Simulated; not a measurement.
# Polarisability and absorbance of two-dimensional Sn2SeO (model structure)

A sheet has no bulk dielectric constant, so the results for Sn2SeO (model structure) are given per area. The structure is a model built here, which may or may not match a known phase.

Main program and level: unnamed code; DFT, PBE, plane-wave PAW, default files, scalar-relativistic, independent-particle optical response without local fields.

This is a report of a sequence of runs, with most program output left out.

## (1) The starting structure

The cell holds 4 atoms: 2 Sn, 1 Se and 1 O. Cell: a = 4.327 Å, b = 3.757 Å, c = 29.350 Å, α = 90.0°, β = 90.0°, γ = 90.0°. All S replaced by O in a single layer of Sn2SeS. Vacuum lies along c. The height across the vacuum is the one that the program set for its solve, not the one typed.

## (2) Relaxation

Spectra hang on bond lengths, so the cell is first brought to its minimum.

This step: DFT, PBE, plane-wave PAW, default files, scalar-relativistic, relaxation.

Contents of input.yaml:

```yaml
crystal:
  lattice:
    - [4.32715422, 0.0, 0.0]
    - [0.0, 3.75668975, 0.0]
    - [0.0, 0.0, 18.98312964]
  atoms:
    - { symbol: Sn, position: [0.0, 0.0, 0.42690976] }
    - { symbol: Sn, position: [0.53604503, 0.5, 0.57309024] }
    - { symbol: Se, position: [0.39821977, 0.5, 0.44060383] }
    - { symbol: O, position: [0.89690045, 0.0, 0.55321112] }
  periodic: [true, true, false]
kpoints:
  mp_grid: { grid: [6, 7, 1] }
scf:
  occupations: { method: fermi_dirac, width: 0.05 }
hamiltonian:
  xc: pbe
  pseudopotentials: { kind: paw }
output:
  forces: true
  stress: true
relax:
  f_tol: 0.02
  max_steps: 50
  cell: {}
```

Launch:

```console
$ dft run input.yaml --threads 4 --pin off --max-ram 8192MiB --backend cpu --events-out ev --progress --plain --runs-dir out
```

Wall time 34 s (4 threads of AMD EPYC 9R45, shared host); peak memory 0.97 GiB; 2.1 min of CPU time.

With the open boundary the program solves in a cell lengthened to 29.3 Å along the normal; volumes below are of that cell.

Relaxation path:

```
step  energy less that of the first step (eV)  largest force component (eV/Å)  volume (Å³)
   1                                   0.0000                          1.8991       477.11
   2                                  -0.7115                          0.9363       479.62
   3                                  -0.8619                          0.4848       484.63
   4                                  -0.9323                          0.1171       499.21
   5                                  -0.9499                          0.0764       509.26
   6                                  -0.9585                          0.0628       521.66
   7                                  -0.9612                          0.0577       521.50
   8                                  -0.9621                          0.0394       521.36
   9                                  -0.9633                          0.0155       521.38
 10*                                  -0.9826                          0.0148       521.38
  11                                  -0.9860                          0.0410       527.22
  12                                  -0.9864                          0.0258       531.95
  13                                  -0.9848                          0.0488       538.36
  14                                  -0.9860                          0.0133       536.68
 15*                                  -0.9906                          0.0135       536.68
  16                                  -0.9906                          0.0209       538.14
  17                                  -0.9892                          0.0857       542.48
  18                                  -0.9903                          0.0114       540.16
 19*                                  -0.9912                          0.0114       540.16
```

Relaxation steps marked * repeat the geometry before them on a plane-wave basis chosen anew for their cell, so energy and pressure can jump there. Relaxation step 17 was tried and not accepted.

Forces are held to the 2 operations that the run works with; a distortion that breaks them can't arise in this run.

```
cell as run  before  after   change
      a (Å)   4.327  4.916  +13.6 %
      b (Å)   3.757  3.744   -0.3 %
```

The atoms that moved most (Å, along periodic axes as changes of fractional coordinates times the final cell, across vacuum about the mean position):

```
atom      dx     dy      dz  length
 Sn2   0.517  0.000   0.044   0.519
  O4  -0.283  0.000  -0.273   0.393
 Se3  -0.113  0.000   0.153   0.190
 Sn1  -0.121  0.000   0.077   0.144
```

Final coordinates:

```xyz
4
Lattice="4.9162 0.0000 0.0000 0.0000 3.7435 0.0000 0.0000 0.0000 29.3499" Properties=species:S:1:pos:R:3
Sn   -0.1213    0.0000    8.1810
Sn    3.1522    1.8718   10.9228
Se    1.8448    1.8718    8.5165
O     4.1268    0.0000   10.2285
```

The relaxation ends with a largest force component of 0.011 eV/Å.

## (3) Ground state and bands

The self-consistent density comes first; it also tells whether there is a gap, which decides the occupations and the need for a Drude term.

This step: DFT, PBE, plane-wave PAW, default files, scalar-relativistic, ground state.

Contents of input.yaml:

```yaml
crystal:
  lattice:
    - [4.916236559, 0.0, 0.0]
    - [0.0, 3.7435483206, 0.0]
    - [0.0, 0.0, 29.3499260054]
  atoms:
    - { symbol: Sn, position: [-0.0246718622, 0.0, 0.2787389874] }
    - { symbol: Sn, position: [0.6411725396, 0.5, 0.3721581607] }
    - { symbol: Se, position: [0.3752385009, 0.5, 0.2901724973] }
    - { symbol: O, position: [0.8394260716, 0.0, 0.3485025214] }
  periodic: [true, true, false]
kpoints:
  mp_grid: { grid: [6, 7, 1] }
  band_path:
    path:
      - [0.0, 0.0, 0.0]
      - [-0.5, 0.0, 0.0]
      - [-0.5, -0.5, 0.0]
      - [0.0, -0.5, 0.0]
      - [0.0, 0.0, 0.0]
      - [-0.5, -0.5, 0.0]
    npoints: 12
scf:
  occupations: { method: fermi_dirac, width: 0.05 }
  n_extra_bands: 8
hamiltonian:
  xc: pbe
  pseudopotentials: { kind: paw }
output:
  forces: true
  stress: true
  populations: true
  write_bands: true
```

Elapsed: 5.8 s, on 4 threads; peak memory 1.3 GiB; 22 s of CPU time.

This step gave:

```
free energy                  : -18085.1941 eV
Fermi energy                 : -4.191 eV
gap by band count            : 1.418 eV
electrons                    : 50
symmetry operations          : 2
gap on the path              : 1.272 eV
least direct gap on the path : 1.551 eV
```

There is a gap, 1.27 eV on the path, so no carriers' term is needed. The cell is left with forces up to 0.01 eV/Å after its relaxation.

Electronic bands along the path, in eV, zero at the Fermi level; v1 is the highest filled band, c1 the lowest empty one:

```
  point     v4     v3     v2     v1    c1    c2    c3    c4
      Γ  -3.44  -2.20  -1.26  -0.94  1.40  2.15  3.37  3.91
halfway  -3.03  -1.96  -1.18  -0.85  0.97  2.27  3.14  3.68
      X  -2.41  -2.17  -1.10  -0.73  1.02  2.27  2.86  3.97
halfway  -3.08  -2.14  -1.95  -1.03  1.70  2.41  3.25  3.78
      S  -3.73  -3.14  -1.84  -1.15  2.29  2.44  3.00  3.68
halfway  -3.36  -2.64  -1.52  -1.30  1.66  1.74  3.06  3.65
      Y  -3.11  -2.15  -1.50  -1.00  0.55  1.67  2.42  3.28
halfway  -3.05  -2.27  -1.83  -0.98  1.69  2.43  2.95  3.48
      Γ  -3.44  -2.20  -1.26  -0.94  1.40  2.15  3.37  3.91
halfway  -2.91  -2.46  -1.70  -0.90  1.87  2.17  3.00  3.17
      S  -3.73  -3.14  -1.84  -1.15  2.29  2.44  3.00  3.68
```

## (4) Spectrum

The spectrum is a sum over vertical transitions between filled and empty bands at the fixed density, so many empty bands are needed.

This step: DFT, PBE, plane-wave PAW, default files, scalar-relativistic, independent-particle optical response without local fields.

input.yaml, the sections that differ from step 3:

```yaml
kpoints:
  mp_grid: { grid: [6, 7, 1] }
scf:
  occupations: { method: fixed }
output:
  optics:
    e_range: [0, 20]
    de: 0.05
    sigma: 0.1
    nscf_kmesh: { grid: [10, 12, 1] }
    bands: { spectra_wanted_up_to: 20 }
# crystal, hamiltonian: as in step 3
```

Elapsed: 90 s, on 4 threads; peak memory 3.3 GiB; 5.6 min of CPU time.

Numbers from this step:

* static polarisability along x: 4.372 Å
* onset (0.5 % absorbance, or the direct gap if higher): 1.587 eV
* strongest absorbance peak: 3.189 eV
* peak absorbance: 16.72 %
* least direct gap on the mesh: 1.551 eV
* bands summed: 178
* spectra valid up to: 27.94 eV
* program's estimate of the k-sum error in Im epsilon: 0.09 %
* electrons in the f-sum: 26.50

The absorbance of the free sheet has structure finer than the step of the table below, so its rows give means over 0.5 eV, whole bins alone (the curve runs from 0 to 20 eV). Peaks (eV: height): E ∥ x 2.65: 9.45, 3.20: 16.7, 3.85: 16.1, 4.70: 11.7, 5.10: 9.40, 7.30: 6.54; E ∥ y 3.40: 15.4, 5.20: 15.3, 5.80: 14.3, 7.75: 7.15.

Table of absorbance of the free sheet by photon energy; means over each step:

```
photon energy (eV)  E ∥ x (%)  E ∥ y (%)
               1.0          0          0
               1.5      0.695       1.18
               2.0       3.64       3.39
               2.5       7.00       3.89
               3.0       11.9       6.96
               3.5       13.2       11.1
               4.0       14.5       9.96
               4.5       9.88       12.7
               5.0       8.68       14.3
               5.5       6.64       11.9
               6.0       6.35       10.8
               6.5       4.92       8.07
               7.0       5.81       6.13
               7.5       5.63       6.63
               8.0       4.53       6.64
               8.5       4.47       6.08
               9.0       5.67       6.23
               9.5       5.49       5.57
              10.0       5.49       4.39
              10.5       5.59       3.84
              11.0       4.38       3.49
              11.5       4.25       3.42
              12.0       3.45       2.99
              12.5       2.90       3.11
              13.0       2.86       2.77
              13.5       2.43       2.24
              14.0       2.08       1.99
              14.5       2.05       1.94
              15.0       1.80       1.85
              15.5       1.98       1.72
              16.0       2.00       1.74
              16.5       1.83       1.58
              17.0       1.69       1.52
              17.5       1.56       1.50
              18.0       1.37       1.30
              18.5       1.35       1.15
              19.0       1.35       1.08
              19.5       1.28       1.09
```

The Im polarisability per area has structure finer than the step of the table below, so its rows give means over 1 eV, whole bins alone (the curve runs from 0 to 20 eV). Peaks (eV: height): E ∥ x 2.6: 6.21, 3.2: 9.94, 3.9: 7.91, 4.7: 4.43; E ∥ y 3.4: 8.50, 5.2: 5.57, 5.8: 4.58.

Im polarisability per area against photon energy; means over each step:

```
photon energy (eV)  E ∥ x (Å)  E ∥ y (Å)
                 1     8.9e-4     0.0322
                 2       2.77       2.53
                 3       6.76       4.42
                 4       5.98       4.47
                 5       3.06       5.03
                 6       1.66       3.03
                 7       1.34       1.65
                 8      0.967       1.36
                 9      0.992       1.14
                10      0.922      0.756
                11      0.692      0.520
                12      0.481      0.423
                13      0.346      0.343
                14      0.245      0.230
                15      0.205      0.200
                16      0.194      0.168
                17      0.162      0.144
                18      0.124      0.118
                19      0.112     0.0907
```

Table of Re polarisability per area by photon energy:

```
photon energy (eV)  E ∥ x (Å)  E ∥ y (Å)
               0.0       4.37       4.02
               0.5       4.49       4.12
               1.0       4.94       4.55
               1.5       6.54       6.68
               2.0       5.95       4.59
               2.5       6.73       4.53
               3.0       6.97       5.14
               3.5       1.23     -0.156
               4.0      -1.84       1.91
               4.5      -1.28       1.70
               5.0      -1.27     0.0787
               5.5      -1.80      -1.64
               6.0      -1.25      -2.46
               6.5     -0.981      -1.31
               7.0     -0.904      -1.34
               7.5     -0.947      -1.03
               8.0     -0.849      -1.14
               8.5     -0.512     -0.867
               9.0     -0.540      -1.14
               9.5     -0.582      -1.02
              10.0     -0.623      -1.08
              10.5     -0.715     -0.896
              11.0     -0.769     -0.717
              11.5     -0.665     -0.697
              12.0     -0.678     -0.656
              12.5     -0.594     -0.592
              13.0     -0.536     -0.613
              13.5     -0.521     -0.554
              14.0     -0.455     -0.506
              14.5     -0.406     -0.426
              15.0     -0.359     -0.417
              15.5     -0.336     -0.381
              16.0     -0.313     -0.358
              16.5     -0.291     -0.318
              17.0     -0.286     -0.301
              17.5     -0.265     -0.276
              18.0     -0.240     -0.269
              18.5     -0.213     -0.242
              19.0     -0.191     -0.210
              19.5     -0.177     -0.187
              20.0     -0.162     -0.168
```

## (5) Static response with local fields

Perturbation theory gives the static response with local fields and the functional's kernel, and it needs no empty bands.

This step: DFT, PBE, plane-wave PAW, default files, scalar-relativistic, static field response by perturbation theory with local fields.

Changes to input.yaml since step 4:

```diff
@@ -18,8 +18,2 @@
   pseudopotentials: { kind: paw }
-output:
-  optics:
-    e_range: [0, 20]
-    de: 0.05
-    sigma: 0.1
-    nscf_kmesh: { grid: [10, 12, 1] }
-    bands: { spectra_wanted_up_to: 20 }
+dielectric: {}
```

Run time: 34 s. Hardware: 4 threads; peak memory 2.4 GiB; 2.1 min of CPU time.

Numbers from this step:

* static polarisability along x: 3.748 Å

Polarisability per area with local fields (Å):

```
3.75 0.00 0.07
0.00 3.72 0.00
0.07 0.00 0.41
```

Diagonal elements. Born, by row:

```
atom  Z*xx (e)  Z*yy (e)  Z*zz (e)
 Sn1     3.771     2.644     0.263
 Sn2     1.644     3.143     0.366
 Se3    -3.346     -2.22    -0.269
  O4    -2.068    -3.568    -0.361
```

The principal values of the polarisability per area with local fields are 0.41, 3.72 and 3.75 Å.

## (6) What came out

| Item | Value |
| --- | --- |
| gap on the path | 1.27 eV |
| least direct gap on the path | 1.55 eV |
| static polarisability along x | 4.37 Å |
| onset (0.5 % absorbance, or the direct gap if higher) | 1.59 eV |
| strongest absorbance peak | 3.19 eV |
| peak absorbance | 16.7 % |
| static polarisability along x (static response with local fields) | 3.75 Å |

What this shows: At this level (PBE, independent particles) the Sn2SeO sheet has a static in-plane polarisability of 4.37 Å (3.75 Å with local fields) and absorbs 4.5 % of green light at normal incidence (E ∥ x). The gap is indirect (1.27 eV), so absorption without phonons can begin only at the direct gap of 1.55 eV. In the base run the highest peak of the absorbance is 16.7 % of normally incident light, at 3.19 eV (E ∥ x, up to 20 eV). With local fields and the functional's kernel the static response is 3.75 against 4.37 for independent particles (-14 %). In the base spectrum excitons and phonon-assisted transitions are missing, and so are local fields; PBE gaps are as a rule too small, which pulls the onset down and the polarisability up. In the base run ε includes the program's bounded estimate of what the bands above those summed add. Spin-orbit coupling is left out although heavy atoms are present. In the base run the cell is 29.3 Å high, and the in-plane polarisability is (ε − 1) times that height over 4π; a run in another cell uses its own height.

[Logs are printed without paths, hosts, clocks, repeated set-up lines and the standing remarks that a program may print on its own settings, such as how far it seeks lower states.]

[Hosts, paths, dates, database ids (printed as entryN), source tags and the programs' standing remarks are cut or masked in the printed files.]
